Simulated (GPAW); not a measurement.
# N K-edge XANES of Co2N (Pnnm), part 3 of 3

What does one-electron theory with a core hole give for the N K edge of Co2N (Pnnm)?

GPAW 26.7.0; X-ray absorption from dipole matrix elements to empty bands, plane-wave PAW LDA.

So far. Step 4 (Spectrum with XCH, N atom 5): Main maxima below 24 eV (height): 0.6 eV (3.77), 3.9 eV (1.23), 7.3 eV (1.29), 15.4 eV (1.00) and 19.9 eV (0.75). A K edge sees empty p states; the first features are N p mixed into the empty d states of the Co neighbours, and the broad ones above probably into the cations' higher empty bands. Step 4 (Spectrum with XCH, N atom 5): The total-energy difference is 395.14 eV.

## (6) Spectrum with XCH, N atom 5

A smaller cell brings the holes closer; here they are 2.9 Å apart.

Changed against the first core-hole run: supercell atoms from 12 to 6; the field's mesh follows (4×4×4 to 6×4×4).

xas.py

```python
import numpy as np
from ase import Atoms
from ase.parallel import parprint, paropen
from gpaw import GPAW, PW, FermiDirac, Mixer, MixerDif, setup_paths
from gpaw.test import gen
setup_paths.insert(0, '.')
gen('N', name='fch1s', xcname='LDA', corehole=(1, 0, 1), write_xml=True)
from gpaw.mpi import world
world.barrier()

atoms = Atoms('Co4N2',
    cell=[[0, 0, 2.8535],
     [4.3443, 0, 0],
     [0, 4.6056, 0]],
    scaled_positions=[[0.5, 0.761, 0.175],
     [0, 0.261, 0.325],
     [0.5, 0.239, 0.825],
     [0, 0.739, 0.675],
     [0.5, 0.5, 0.5],
     [0, 0, 0]],
    magmoms=[3.0, -3.0, 3.0, -3.0, 0.0, 0.0],
    pbc=True)
atoms.calc = calc = GPAW(legacy_gpaw=True, mode=PW(500, force_complex_dtype=True), xc='LDA', setups={4: 'fch1s'},
    kpts={'size': (6, 4, 4), 'gamma': True}, occupations=FermiDirac(0.1),
    charge=-1, mixer=MixerDif(0.05, 8, 50), maxiter=150,
    convergence={'density': 0.0001, 'eigenstates': 1e-6}, txt='scf.txt')
energy = atoms.get_potential_energy() + calc.get_reference_energy()
ef = calc.get_fermi_level()
out = dict(energy=energy, fermi=ef, forces=atoms.get_forces().tolist(), magmoms=atoms.get_magnetic_moments().tolist())
parprint(f'all-electron energy {energy:.4f} eV, Fermi level {ef:.4f} eV')
ev = np.array([[calc.get_eigenvalues(k, s) for k in range(len(calc.get_ibz_k_points()))] for s in range(calc.get_number_of_spins())])
out['homo'], out['lumo'], out['counts'] = ev[ev < ef].max(), ev[ev > ef].min(), sorted(set((ev < ef).sum((0, 2)).tolist()))
out['filled'] = (ev[:, 0] < ef).sum(1).tolist()

from ase.units import Ha
from gpaw.xas import dipole_matrix_elements
nb = int(calc.get_number_of_electrons() / 2) + 57
top = nb
nscf = calc.fixed_density(kpts={'size': (7, 5, 5), 'gamma': True},
    convergence={'eigenstates': 1.0}, txt='nscf.txt')
nscf.diagonalize_full_hamiltonian(nbands=nb)
cell = atoms.cell.array
ops = [cell.T @ U.T @ np.linalg.inv(cell.T) for U in nscf.wfs.kd.symmetry.op_scc]
E = np.arange(-6, 34, 0.1)
fwhm = np.interp(E, [4, 25], [0.9, 3.5])
Y, X, zero, highest = 0, 0, 1e9, 1e9
for spin in range(nscf.get_number_of_spins()):
    wfs = nscf.wfs
    mine = wfs.bd.get_slice()  # this rank's bands
    A = dipole_matrix_elements(wfs.setups[4])
    eps = np.zeros((wfs.kd.nibzkpts, nb))
    d = np.zeros((3, A.shape[1], wfs.kd.nibzkpts, nb), complex)
    for kpt in wfs.kpt_u:
        if kpt.s == spin and 4 in kpt.P_ani:
            eps[kpt.k, mine] = kpt.eps_n * Ha
            d[:, :, kpt.k, mine] = (kpt.weight * wfs.nspins / 2) ** 0.5 * np.inner(A, kpt.P_ani[4])
    world.sum(eps)
    world.sum(d)
    T = np.einsum('amkn,bmkn->abkn', d, d.conj()).real
    T = sum(np.einsum('ai,ijkn,bj->abkn', R, T, R) for R in ops) / len(ops)
    empty = eps > ef
    zero, highest = min(zero, eps[empty].min()), min(highest, eps[:, top - 1].min())
    lines = [(eps, T, empty)] if spin == 0 else lines + [(eps, T, empty)]
for eps, T, empty in lines:
    f = np.einsum('aakn->akn', T).reshape(3, -1)
    x = eps.ravel() - zero
    w = np.interp(x, E, fwhm) / 2.35482
    g = np.exp(-0.5 * ((E[:, None] - x) / w) ** 2) / (w * (2 * np.pi) ** 0.5)
    Y = Y + (f * empty.ravel()) @ g.T
    X = X + (f * ~empty.ravel()) @ g.T
out.update(E=E.round(2).tolist(), xas=Y.tolist(), xes=X.tolist(), zero=zero, valid=highest - zero, nk=len(eps), nb=nb)
for i in range(0, len(E), 10):
    parprint(f'{E[i]:7.2f}', *(f'{v:10.3e}' for v in Y[:, i]))
import json
with paropen('out.json', 'w') as f:
    json.dump(out, f)
```

Run with:

```
$ OMP_NUM_THREADS=1 mpirun -n 4 gpaw python xas.py
```

Numbers of over 12 decimals in the logs are rounded to 6 here.

Log:

```text
Input parameters:
  charge: -1
  convergence: {density: 0.0001,
                eigenstates: 1e-06}
  kpts: {gamma: True,
         size: (6, 4, 4)}
  maxiter: 150
  mixer: {backend: pulay,
          beta: 0.05,
          method: difference,
          nmaxold: 8,
          weight: 50}
  mode: {ecut: 500.0,
         force_complex_dtype: True,
         name: pw}
  occupations: {fixmagmom: False,
[...]
2s:      -1.332146    -1.333594
2p:      -0.925852    -0.929974
*d:                   -0.063788
*f:                   -0.013854
-------------------------------
all-electron energy -153954.4351 eV, Fermi level 10.4658 eV
  -6.00  1.333e-58  6.952e-59  1.002e-58
  -5.00  3.294e-42  1.814e-42  2.822e-42
  -4.00  8.849e-29  5.207e-29  8.694e-29
  -3.00  2.622e-18  1.674e-18  2.957e-18
[...]
32.00  1.178e-04  9.882e-05  1.834e-04
  33.00  1.062e-04  1.154e-04  1.701e-04
[key lines of the parts left out:]
Converged after 35 iterations.
Dipole moment: (-0.000000, -0.000000, -0.000000) |e|*Ang
Free energy:    -76.484880
Fermi level: 10.46585
```

It took 4 min on 4 MPI ranks of Intel Xeon Platinum 8259CL at 2.50GHz (Skylake/Cascade Lake), shared host; peak memory 0.53 GiB; 16 min of CPU time.

These settings depart from the first run's and aren't meant as converged.

Against the first run the r.m.s. difference is 19 %. The highest intensity below 16 eV goes from 0.6 eV (3.77) to 0.8 eV (2.98).

| E (eV) | first run | this run |
| --- | --- | --- |
| -2.0 | 0.00 | 0.00 |
| -0.5 | 0.36 | 0.29 |
| 1.0 | 3.15 | 2.85 |
| 2.5 | 0.44 | 0.79 |
| 4.0 | 1.23 | 1.08 |
| 5.5 | 0.49 | 0.69 |
| 7.0 | 1.27 | 1.40 |
| 8.5 | 1.11 | 1.12 |
| 10.0 | 0.77 | 0.70 |
| 11.5 | 0.61 | 0.67 |
| 13.0 | 0.81 | 0.84 |
| 14.5 | 0.94 | 0.97 |
| 16.0 | 0.96 | 0.85 |
| 17.5 | 0.69 | 0.68 |
| 19.0 | 0.71 | 0.79 |
| 20.5 | 0.72 | 0.74 |
| 22.0 | 0.53 | 0.50 |
| 23.5 | 0.41 | 0.41 |
| 25.0 | 0.45 | 0.48 |
| 26.5 | 0.59 | 0.63 |
| 28.0 | 0.69 | 0.72 |
| 29.5 | 0.66 | 0.67 |
| 31.0 | 0.56 | 0.56 |

## (7) What came out

```json
{
  "absorber and edge": "N K, atom 5 of the ground-state input (counted from 1)",
  "surroundings": "2 Co at 1.88 Å and 4 Co at 1.94 Å (distorted octahedral, site symmetry 2/m)",
  "highest intensity below 16 eV": "0.6 eV above the zero, height 3.77",
  "photon energy of the zero (spin-polarised hole, raw)": "395.1 eV (LDA puts this hole about 4 eV below PBE, itself good to a few eV)"
}
```

What this shows: The N K edge of atom 5, with 2 Co at 1.88 Å and 4 Co at 1.94 Å (distorted octahedral, site symmetry 2/m), has its highest intensity of the first 16 eV at 0.6 eV above the zero, near 396 eV in photon energy (LDA puts this hole about 4 eV below PBE, itself good to a few eV), 3.8 times the mean level of the first 20 eV (Gaussian full width 0.9 eV up to 4 eV, rising linearly to 3.5 eV at 25 eV). A cell with holes 2.9 Å apart changes the curve by 19 % r.m.s. (19 % after the best shift). At the N K edge of atom 5 polarisation matters most near 4.2 eV, where the curves differ by 1.2 on this scale. 1 further run of this session is left out of this account as redundant. The hole lies in one spin channel, while the script sums the empty states of both and takes the lower zero; where the two channels are split, this blurs and shifts the curve. The starting moments shrank to 0.00 μB or less, so this is hardly a magnetic state. The holes are only 5.2 Å apart, so the shape is probably not converged with cell size; no larger cell was run here. The mesh is coarse (0.30 Å⁻¹ between points), so small maxima may be mesh ripples. The structure is a published determination, not relaxed.

[Banner, clock and machine lines of the logs are left out without a mark of their own.]

[Logs are printed without paths, hosts, clocks, repeated set-up lines and the standing remarks that a program may print on its own settings, such as how far it seeks lower states.]

[Hosts, paths, dates, database ids (printed as entryN), source tags and the programs' standing remarks are cut or masked in the printed files.]

[Lists of maxima count a maximum above −3 eV only where it reaches 4 % of the highest in the window and stands out from its surroundings by 2 % of it (1.5 % where it reaches 55 %); shoulders and weaker maxima are passed over, and of the rest the first, up to two pre-edge ones and the few strongest are named.]
